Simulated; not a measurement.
# Optical spectrum of MnH2S2 (model structure), level by level, part 2 of 2

Aim: to see which settings the spectrum of MnH2S2 (model structure) depends on, and what each costs. The cell was made here by substitution or stacking, whether or not such a phase is known.

DFT, PBE, plane-wave PAW, default files, scalar-relativistic, independent-particle optical response without local fields.

So far. Step 4 (Scissors of 1.5 eV): The static polarisability goes from 2.08 to 1.64 Å, the least direct gap goes from 1.96 to 3.46 eV, the onset goes from 2.51 to 3.96 eV and the strongest peak goes from 7.65 to 9.15 eV, at about the same cost. Step 5 (Functional LDA): The static polarisability goes from 2.08 to 2.31 Å, the least direct gap goes from 1.96 to 1.86 eV, the onset goes from 2.51 to 2.19 eV and the strongest peak goes from 7.65 to 7.46 eV, at about the same cost.

### 6. A changed input

In this try the input is made faulty on purpose, to show what that does.

This step: DFT, PBE, plane-wave PAW, default files, scalar-relativistic, independent-particle optical response without local fields.

The input, input.yaml:

```yaml
crystal:
  lattice:
    - [3.9718697548, 0.0, 0.0]
    - [-1.9859348774, 3.4397401081, 0.0]
    - [0.0, 0.0, 20.16]
  atoms:
    - { symbol: Mn, position: [0.0, 0.0, 0.5], spin: 4.0 }
    - { symbol: S, position: [0.3333333333, 0.6666666667, 0.4391907078] }
    - { symbol: S, position: [0.6666666667, 0.3333333333, 0.5608092922] }
    - { symbol: H, position: [0.3333333333, 0.6666666667, 0.3720353499] }
    - { symbol: H, position: [0.6666666667, 0.3333333333, 0.6279646501] }
magnetization:
  spin_polarized: true
kpoints:
  mp_grid: { grid: [8, 8, 1] }
scf:
  occupations: { method: gaussian, width: 0.02 }
  max_iter: 60
hamiltonian:
  xc: pbe
  pseudopotentials: { kind: paw }
output:
  optics:
    e_range: [0, 20]
    de: 1.0
    sigma: 0.05
    nscf_kmesh: { grid: [12, 12, 1] }
    bands: { spectra_wanted_up_to: 20 }
```

Run with:

```sh
$ dft run input.yaml --threads 4 --pin off --max-ram 8192MiB --backend cpu --events-out ev --progress --plain --runs-dir out
```

Numbers of over 12 decimals in the logs are rounded to 6 here.

The log of the run:

```text
[...]
Crystal: 5 atoms, lattice volume = 275.430 Å³
Basis set: ecut = 420 eV, 5443 PW (Γ)
Bands: 22, of which v1, the nominal top of the filled ones, is band 15 counted from 1 (14 counted from 0)
Symmetry: 12 space group operations
[...]
k-points: 10 of 64
[...]
Starting moments: Σ|m| = 4 μB on 1 of 5 sites
[...]
SCF iter   1: F=—  HF=-5736.179197 eV  |F-HF|=—  |Δ(HF+E_count)|=         —  Δρ=2.68e-2 (↑2.68e-2 ↓2.07e-2)  dr2=2.16e0  dr2_m=9.78e-1  M=5.000 μB ∫|m|=5.000 μB  β_m=0.30  ethr=3.10e-3  ⟨swp⟩=8.9  Hψ=2664  notcnv=0
[...]
SCF iter  13: F=-5735.799289 eV  HF=-5735.799289 eV  |F-HF|=1.82e-11  |Δ(HF+E_count)|=  7.28e-12  Δρ=1.15e-8 (↑1.15e-8 ↓3.79e-9)  dr2=4.48e-13  dr2_m=4.44e-14  M=5.000 μB ∫|m|=5.000 μB  ethr=1.00e-12  ⟨swp⟩=9.0  Hψ=1929  notcnv=0
SCF 1 converged in 13 iterations: F = -5735.799289 eV  dr2 = 4.48e-13
[...]
NSCF: frozen V_eff on 19 k-points
output.optics: what the bands over the 109 summed would add to eps1, eps2 and the energy-loss function is held between a lower and an upper bound (6 Lanczos steps). eps1, eps2 and their loss function (loss_summed_bands) are given on every row as the summed bands alone make them. Along an axis, on a row where the two bounds hold the loss function to about 1 % of the greater of itself and 0.5 % of |1/eps|, its cell (loss_completed) is given, with the completed eps1 and eps2 that it is formed of (a cell that is left empty reads nan in the table and null in the record). The two bounds hold it so along every axis on all 21 rows up to 20.000 eV. [rest of the remark cut]
SCF converged after 13 iterations
Magnetization: 5.0000 μB (17.0000 up, 12.0000 down)
Absolute magnetization: 5.0004 μB (∫|ρ↑−ρ↓|, with the PAW one-centre terms)
[...]
Per-site moments (μB) at R_I (Å): [(4.322470, 1.072615), (0.024929, 0.558464), (0.024929, 0.558464), (0.00989111, 0.558464), (0.00989111, 0.558464)]
Free energy (F): -5735.799289 eV
[...]
Internal energy: -5735.799289 eV  (E = F + TS)
E sigma→0 (E₀):  -5735.799289 eV
Fermi energy:    -0.642150 eV
[...]
--- Band table (eV; the first three rows and the last of 20) ---
  k-point 0 ↑: bands = [... 11 lower, -3.7617, -3.6519, -2.6371, -2.6371, -1.0445, -1.0445, 0.9175, 1.6455, ... 3 higher]
  k-point 1 ↑: bands = [... 11 lower, -3.8603, -3.6821, -2.9824, -2.6937, -1.4340, -1.0911, 1.2585, 1.8475, ... 3 higher]
  k-point 2 ↑: bands = [... 11 lower, -4.0404, -3.7191, -3.3095, -2.9449, -2.0435, -1.1217, 1.8560, 2.2334, ... 3 higher]
  k-point 9 ↓: bands = [... 11 lower, -3.5534, 0.2617, 0.4748, 0.4862, 1.3081, 1.3225, 3.1910, 3.4158, ... 3 higher]
```

Wall time 24 s (4 threads of Intel Xeon 6975P-C (Granite Rapids), shared host); peak memory 1.8 GiB; 93 s of CPU time.

In the SCF lines HF is the Harris–Foulkes energy and dr2 the Hartree energy of the density residual, in eV; the loop may stop once dr2 is under the threshold and the program's other checks hold. Hψ counts applications of the Hamiltonian.

The run finished. A setting was moved off its sound value on purpose, so it serves as a test and not as the result.

The fault put into the input: rows far coarser than the lines (output.optics.de = 1.0 and output.optics.sigma = 0.05).

The base run's input doesn't have this fault.

### 7. Open boundary along the normal

Images of the sheet along the normal can still act on each other, so their distance or their coupling is changed.

Edit input.yaml of step 6 so:

```diff
@@ -11,2 +11,3 @@
     - { symbol: H, position: [0.6666666667, 0.3333333333, 0.6279646501] }
+  periodic: [true, true, false]
 magnetization:
@@ -17,3 +18,2 @@
   occupations: { method: gaussian, width: 0.02 }
-  max_iter: 60
 hamiltonian:
@@ -24,4 +24,4 @@
     e_range: [0, 20]
-    de: 1.0
-    sigma: 0.05
+    de: 0.05
+    sigma: 0.15
     nscf_kmesh: { grid: [12, 12, 1] }
```

The log of the run:

```text
[...]
Crystal: 5 atoms, lattice volume = 466.142 Å³
Basis set: ecut = 420 eV, 9235 PW (Γ)
Bands: 22, of which v1, the nominal top of the filled ones, is band 15 counted from 1 (14 counted from 0)
[...]
k-points: 10 of 64
[...]
SCF 1 converged in 12 iterations: F = -5735.799267 eV  dr2 = 1.67e-13
[...]
SCF converged after 12 iterations
Magnetization: 5.0000 μB (17.0000 up, 12.0000 down)
[...]
Free energy (F): -5735.799267 eV
[...]
Fermi energy:    -3.150366 eV
[...]
(head of the table of spectra)
# eps_inf(xx yy zz) = 1.766388 1.766388 1.659006
# eps_inf_bands = all
# eps_inf_summed_bands(xx yy zz) = 1.760055 1.760055 1.653151
# eps_inf_completed(xx yy zz) = 1.766388 1.766388 1.659006
# k_sum = mesh_cells
# eps2_relative_error = 0.0004
# eps_inf_relative_error = 0.0044
# f_sum_n_eff(xx yy zz) = 17.697535 17.697535 18.112783 of n_electrons = 29.000000
# f_sum_n_eff_momentum_only(xx yy zz) = 18.780737 18.780737 19.195438
# n_bands = 161
# n_bands_set_by = photon_energy
# valid_up_to_ev = 27.370604
# evaluated_top_ev = 112.850000
# all_electron_strengths = true
# band_completion = completed
# lanczos_steps = 5
# wanted_up_to_ev = 20.000000
# change_inside_cells = 0.0001 (estimated)
```

Wall time 56 s (4 threads); peak memory 2.6 GiB.

Numbers from this step:

```
site moments                                          : 4.322, 0.02493, 0.02493, 0.009891, 0.009891 μB
static polarisability along x                         : 2.081 Å
onset (0.5 % absorbance, or the direct gap if higher) : 2.514 eV
strongest absorbance peak                             : 7.637 eV
peak absorbance                                       : 11.00 %
least direct gap on the mesh                          : 1.963 eV
bands summed                                          : 161
spectra valid up to                                   : 27.37 eV
electrons in the f-sum                                : 17.70
```

The absorbance of the free sheet has structure finer than the step of the table below, so its rows give means over 0.5 eV, whole bins alone (the curve runs from 0 to 20 eV). Peaks (eV: height): base run 7.65: 11.4, 8.50: 9.61, 10.30: 9.91; open boundary along the normal 7.65: 11.0, 8.50: 9.65, 10.30: 9.35.

The runs together. The absorbance of the free sheet by photon energy; means over each step:

```
photon energy (eV)  base run (%)  open boundary along the normal (%)
               1.5        3.2e-5                              3.1e-5
               2.0        0.0393                              0.0391
               2.5         0.806                               0.807
               3.0          3.34                                3.34
               3.5          3.82                                3.82
               4.0          5.69                                5.70
               4.5          5.18                                5.19
               5.0          5.40                                5.34
               5.5          7.54                                7.60
               6.0          8.69                                8.68
               6.5          9.24                                9.23
               7.0          8.86                                8.89
               7.5          10.1                                10.0
               8.0          9.08                                9.12
               8.5          9.04                                9.16
               9.0          9.13                                8.83
               9.5          8.33                                8.65
              10.0          8.77                                8.73
              10.5          8.97                                8.84
              11.0          7.75                                7.70
              11.5          6.72                                6.91
              12.0          6.50                                6.54
              12.5          6.81                                6.63
              13.0          6.46                                6.55
              13.5          6.94                                6.96
              14.0          6.32                                6.29
              14.5          5.58                                5.54
              15.0          4.05                                4.04
              15.5          3.67                                3.71
              16.0          3.43                                3.59
              16.5          3.53                                3.27
              17.0          2.98                                3.01
              17.5          2.68                                2.80
              18.0          2.23                                2.24
              18.5          2.22                                2.08
              19.0          1.76                                1.83
              19.5          1.50                                1.50
```

The static polarisability stays at 2.08 Å, the least direct gap stays at 1.96 eV, the onset stays at 2.51 eV and the strongest peak hardly moves (7.648 to 7.637 eV), at 2.3 times the base run's time.

### 8. Settings drawn wide

A run with unusual but legal settings.

Edit input.yaml of step 7 so:

```diff
@@ -11,3 +11,2 @@
     - { symbol: H, position: [0.6666666667, 0.3333333333, 0.6279646501] }
-  periodic: [true, true, false]
 magnetization:
@@ -18,2 +17,3 @@
   occupations: { method: gaussian, width: 0.02 }
+  initial_density: { chi_scale: 0.0 }
 hamiltonian:
@@ -28 +28,3 @@
     bands: { spectra_wanted_up_to: 20 }
+basis:
+  ecutrho_ratio: 8
```

The log of the run:

```text
[...]
Crystal: 5 atoms, lattice volume = 275.430 Å³
Basis set: ecut = 420 eV, 5443 PW (Γ)
Bands: 22, of which v1, the nominal top of the filled ones, is band 15 counted from 1 (14 counted from 0)
[...]
k-points: 10 of 64
[...]
SCF 1 converged in 13 iterations: F = -5735.799249 eV  dr2 = 2.72e-13
[...]
SCF converged after 13 iterations
Magnetization: 5.0000 μB (17.0000 up, 12.0000 down)
[...]
Free energy (F): -5735.799249 eV
[...]
Fermi energy:    -0.642202 eV
[...]
(head of the table of spectra)
# eps_inf(xx yy zz) = 2.297047 2.297047 2.115311
# eps_inf_bands = all
# eps_inf_summed_bands(xx yy zz) = 2.286096 2.286096 2.105147
# eps_inf_completed(xx yy zz) = 2.297047 2.297047 2.115311
# k_sum = mesh_cells
# eps2_relative_error = 0.0005
# eps_inf_relative_error = 0.0040
# f_sum_n_eff(xx yy zz) = 17.646873 17.646873 18.057411 of n_electrons = 29.000000
# f_sum_n_eff_momentum_only(xx yy zz) = 18.739521 18.739521 19.161282
# n_bands = 111
# n_bands_set_by = photon_energy
# valid_up_to_ev = 26.896483
# evaluated_top_ev = 111.850000
# all_electron_strengths = true
# band_completion = completed
# lanczos_steps = 6
# wanted_up_to_ev = 20.000000
# change_inside_cells = 0.0003 (estimated)
```

Elapsed: 25 s, on 4 threads; peak memory 1.9 GiB.

Read-outs, printed or worked out from the files:

- strongest absorbance peak: 7.650 eV
- peak absorbance: 11.35 %
- least direct gap on the mesh: 1.962 eV
- bands summed: 111
- spectra valid up to: 26.90 eV
- program's estimate of the k-sum error in Im epsilon: 0.05 %
- electrons in the f-sum: 17.65

The absorbance of the free sheet has structure finer than the step of the table below, so its rows give means over 1 eV, whole bins alone (the curve runs from 0 to 20 eV). Peaks (eV: height): base run 7.7: 11.4, 8.5: 9.61, 10.3: 9.91; settings drawn wide 7.7: 11.3, 8.5: 9.60, 10.3: 9.89.

The runs together. Table of absorbance of the free sheet by photon energy; means over each step:

```
photon energy (eV)  base run (%)  settings drawn wide (%)
                 1             0                        0
                 2        0.0723                   0.0724
                 3          2.80                     2.80
                 4          5.32                     5.32
                 5          5.82                     5.82
                 6          8.60                     8.59
                 7          8.99                     9.00
                 8          9.47                     9.47
                 9          9.00                     9.00
                10          8.83                     8.82
                11          7.63                     7.63
                12          6.73                     6.72
                13          6.66                     6.66
                14          6.39                     6.39
                15          4.22                     4.22
                16          3.48                     3.47
                17          3.04                     3.05
                18          2.39                     2.39
                19          1.78                     1.78
```

The static polarisability stays at 2.08 Å, the least direct gap stays at 1.96 eV, the onset stays at 2.51 eV and the strongest peak stays at 7.65 eV, at about the same cost.

### 9. The ladder

Missteps, static runs and runs along another axis are left out of this table.

Times are for 4 threads of Intel Xeon 6975P-C (Granite Rapids), shared host. Results by setting:

```
no.                             run  static polarisability along x (Å)  least direct gap on the mesh (eV)  onset (0.5 % absorbance, or the direct gap if higher) (eV)  strongest absorbance peak (eV)  time  memory (GiB)
  1                        spectrum                              2.081                              1.962                                                       2.514                           7.648  24 s           1.8
  2              scissors of 1.5 eV                              1.643                              3.462                                                       3.961                           9.147  23 s           1.7
  3                  functional LDA                              2.313                              1.864                                                       2.190                           7.459  25 s           1.8
  4  open boundary along the normal                              2.081                              1.963                                                       2.514                           7.637  56 s           2.6
  5             settings drawn wide                              2.081                              1.962                                                       2.514                           7.650  25 s           1.9
```

### 10. What came out

- static polarisability along x: 2.08 Å
- onset (0.5 % absorbance, or the direct gap if higher): 2.51 eV
- strongest absorbance peak: 7.65 eV
- peak absorbance: 11.4 %

What this shows: The static polarisability, missteps apart, moves most in “scissors of 1.5 eV” (-21 %) and “functional LDA” (+11 %). It changes by under 1 % in “settings drawn wide” and “open boundary along the normal”. The absorbance passes 0.5 % only at 2.51 eV, 0.55 eV above the least direct gap: the lowest transitions are weak or forbidden for this polarisation, or few states take part. Across the runs of step 9 the static polarisability along x runs from 1.64 Å (scissors of 1.5 eV) to 2.31 Å (functional LDA), while the wall time spans a factor of 2.4. Excitons and phonon-assisted transitions are missing, and so are local fields; PBE gaps are as a rule too small, which pulls the onset down and the polarisability up. In the base run ε includes the program's bounded estimate of what the bands above those summed add. The magnetic state comes from one start and need not be the lowest. In the base run the cell is 20.2 Å high, and the in-plane polarisability is (ε − 1) times that height over 4π; a run in another cell uses its own height.

[Logs are printed without paths, hosts, clocks, repeated set-up lines and the standing remarks that a program may print on its own settings, such as how far it seeks lower states.]

[Hosts, paths, dates, database ids (printed as entryN), source tags and the programs' standing remarks are cut or masked in the printed files.]
